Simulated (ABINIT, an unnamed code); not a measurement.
# GaP (F-43m): G0W0 on several meshes in ABINIT, part 2 of 2

Aim: the GW shift of GaP (F-43m) against the k mesh.

ABINIT 10.8.3.22 (patched build); PBE and many-body steps on it, plane waves. Known limits of the many-body steps: not at the basis limit; exchange with frozen shells missing; no spin-orbit coupling; coarse k mesh.

So far. Step 4 (4×4×4): The gap on the mesh goes from 1.65 eV to 2.02 eV, a correction of +0.36 eV. Step 5 (Empty states on the mesh, 6×6×6 mesh, 50 bands): On this mesh the gap is 1.653 eV.

## (7) 6×6×6

This step: G0W0 on PBE, plane waves, norm-conserving pseudopotentials.

Contents of run.abi:

```
acell 3*1.0 Angstrom
rprim 
  0.000000000000 2.725250000000 2.725250000000
  2.725250000000 0.000000000000 2.725250000000
  2.725250000000 2.725250000000 0.000000000000
ntypat 2
znucl 31 15
natom 2
typat 1 2
xred 
  0.000000000000 0.000000000000 0.000000000000
  0.250000000000 0.250000000000 0.250000000000
pp_dirpath "pseudos"
pseudos "Ga.upf, P.upf"
ecut 36
ngkpt 6 6 6
nshiftk 1
shiftk 0 0 0
kptopt 1
chksymbreak 0
istwfk *1
occopt 1
irdwfk 1
optdriver 4
nband 46
gwcalctyp 0
ecutsigx 36
symsigma 1
nkptgw 2
kptgw 
  0.0000000000 0.0000000000 0.0000000000
  0.5000000000 0.5000000000 0.0000000000
bdgw 
  7 13
  8 11
ecuteps 4.2
irdscr 1
ppmodel 1
indata_prefix "in"
outdata_prefix "out"
tmpdata_prefix "tmp"
```

Launch:

```
abinit run.abi > log
```

Numbers of over 12 decimals in the logs are rounded to 6 here.

The log of the run:

```text
.Version 10.8.3.22 of ABINIT. v10.8.2 released Aug 2026.

 Symmetries : space group F-4 3 m (#216); Bravais cF (face-center cubic)
[... echo of the input left out ...]
== DATASET  1 ==================================================================
-   mpi_nproc: 1, omp_nthreads: -1 (-1 if OMP is not activated)

--- !DatasetInfo
iteration_state: {dtset: 1, }
dimensions: {natom: 2, nkpt: 16, mband: 46, nsppol: 1, nspinor: 1, nspden: 1, mpw: 2838, }
cutoff_energies: {ecut:  36.0, pawecutdg:  -1.0, }
electrons: {nelect:   1.80000000E+01, charge:   0.00000000E+00, occopt:   1.00000000E+00, tsmear:   1.00000000E-02, }

 SIGMA: Calculation of the GW corrections

 Based on a program developped by R.W. Godby, V. Olevano, G. Onida, and L. Reining.
 Incorporated in ABINIT by V. Olevano, G.-M. Rignanese, and M. Torrent.
.Using double precision arithmetic ; gwpc =  8

[... cell and pseudopotentials left out ...]
--------------------------------------------------------------------------------

 ==== K-mesh for the wavefunctions ====
 Number of points in the irreducible wedge :    16
[... list of points left out ...]
 Together with 24 symmetry operations and time-reversal symmetry
 yields   216 points in the full Brillouin Zone.

 ==== Q-mesh for screening function ====
 Number of points in the irreducible wedge :    16
[... list of points left out ...]
 Together with 24 symmetry operations and time-reversal symmetry
 yields   216 points in the full Brillouin Zone.

 vcoul_init : cutoff-mode = AUXILIARY_FUNCTION
 q-points for optical limit:   1
     1)      0.000010    0.000020    0.000030
 setmesh: FFT mesh size selected  =    40x   40x   40
          total number of points  =        64000

 Number of electrons calculated from density =   18.0000; Expected =   18.0000
[...]
number of omega for Sigma on real axis              0
 max omega for Sigma on real axis  [eV]           0.00
 zcut for avoiding poles [eV]                     0.10

 EPSILON^-1 parameters (SCR file):
 dimension of the eps^-1 matrix on file            113
 dimension of the eps^-1 matrix used               113
 number of plane-waves for wavefunctions          2741
 number of bands                                    46
 number of q-points in IBZ                          16
 number of frequencies                               2
 number of real frequencies                          1
 number of imag frequencies                          1

 matrix elements of self-energy operator (all in [eV])

 Perturbative Calculation

--- !SelfEnergy_ee
iteration_state: {dtset: 1, }
kpoint     : [   0.000,    0.000,    0.000, ]
spin       : 1
KS_gap     :    1.817
QP_gap     :    2.370
Delta_QP_KS:    0.553
data: !SigmaeeData |
     Band     E0 <VxcDFT>   SigX SigC(E0)      Z dSigC/dE  Sig(E)    E-E0       E
        7   4.357 -12.821 -14.460   1.378   0.781  -0.280 -13.025  -0.204   4.153
        8   4.357 -12.821 -14.460   1.378   0.781  -0.280 -13.025  -0.204   4.153
        9   4.357 -12.821 -14.460   1.378   0.781  -0.280 -13.025  -0.204   4.153
[...]
--- !SelfEnergy_ee
iteration_state: {dtset: 1, }
kpoint     : [   0.500,    0.500,    0.000, ]
spin       : 1
KS_gap     :    4.335
QP_gap     :    5.129
Delta_QP_KS:    0.794
data: !SigmaeeData |
     Band     E0 <VxcDFT>   SigX SigC(E0)      Z dSigC/dE  Sig(E)    E-E0       E
[...]
10   6.010  -9.382  -5.649  -3.497   0.806  -0.241  -9.192   0.190   6.200
       11   6.179 -10.530  -6.543  -3.546   0.799  -0.252 -10.178   0.352   6.531

== END DATASET(S) ==============================================================
================================================================================

 -outvars: echo values of variables after computation  --------
           etotal      0.0000000000E+00
            nband          46
             nkpt          16
          spgroup         216
 [... the other variables as echoed above ...]

 Calculation completed.
```

Numbers from this step:

| Item | Value |
| --- | --- |
| G0W0 gap on the points computed | 2.047 eV |
| starting gap on the mesh | 1.653 eV |
| k of the valence top | 0, 0, 0 |
| k of the conduction bottom | 0.5, 0.5, 0 |
| Z at the valence top | 0.781 |
| Z at the conduction bottom | 0.806 |
| least direct G0W0 gap on the computed points | 2.37 eV |

Against G0W0 in ABINIT (4×4×4 mesh, 46 bands, screening to 114.3 eV, Godby-Needs plasmon pole), the gap moves by +0.032 eV.

## (8) Side by side

| run | mesh | bands | screening cutoff (eV) | DFT gap (eV) | gap on the mesh (eV) | direct (eV) | ε∞ used |
| --- | --- | --- | --- | --- | --- | --- | --- |
| 4×4×4 | 4×4×4 | 46 | 114.3 | 1.653 | 2.015 | 2.366 | 17.98 |
| 6×6×6 | 6×6×6 | 46 | 114.3 | 1.653 | 2.047 | 2.370 | 12.18 |

## (9) Outcome

```json
{"4×4×4": "2.015 eV", "6×6×6": "2.047 eV", "known limits": "not at the basis limit; exchange with frozen shells missing; no spin-orbit coupling; coarse k mesh"}
```

What this shows: 6×6×6: +0.032 eV against 4×4×4. Bands and cutoff are finite, so the gap is not at the basis limit. The miss can reach some tenths of an eV and take either sign; the mesh is an error of its own. In the G0W0 runs levels were corrected at 2 k points alone, so a gap called «on the mesh» is the least over those, and an edge elsewhere would be missed. A denser mesh or path gives a starting gap of 1.59 eV: the GW mesh misses a band edge, so its gaps are not the fundamental one. The 4×4×4 mesh is coarse for this cell, which bears on the long-range parts of exchange and screening. The norm-conserving file of at least one element keeps a d shell over frozen s and p shells of the same row. Exchange with those shells is missing from the self-energy, an error of 0.3 to 0.9 eV in cases checked, whose sign depends on which edge lies on those atoms. The many-body steps are scalar-relativistic: spin-orbit coupling is not in them.

[Paths, hosts, dates, memory and timing lines, banners, echoed tables and standing remarks are left out of the program output.]

[Logs are printed without paths, hosts, clocks, repeated set-up lines and the standing remarks that a program may print on its own settings, such as how far it seeks lower states.]

[Runs of the session that timed out or met a known fault of the program may be left out.]

[Hosts, paths, dates, database ids (printed as entryN), source tags and the programs' standing remarks are cut or masked in the printed files.]

[G0W0 gaps are taken among the corrected bands and points alone; a level outside them can change the order at an edge.]

[Where the unnamed code stands beside ABINIT at settings called matched, ABINIT's density can come from a denser mesh and the files from another edition; pairs whose starting gaps differed by over 0.03 eV were left out, so agreement reads better than it is.]
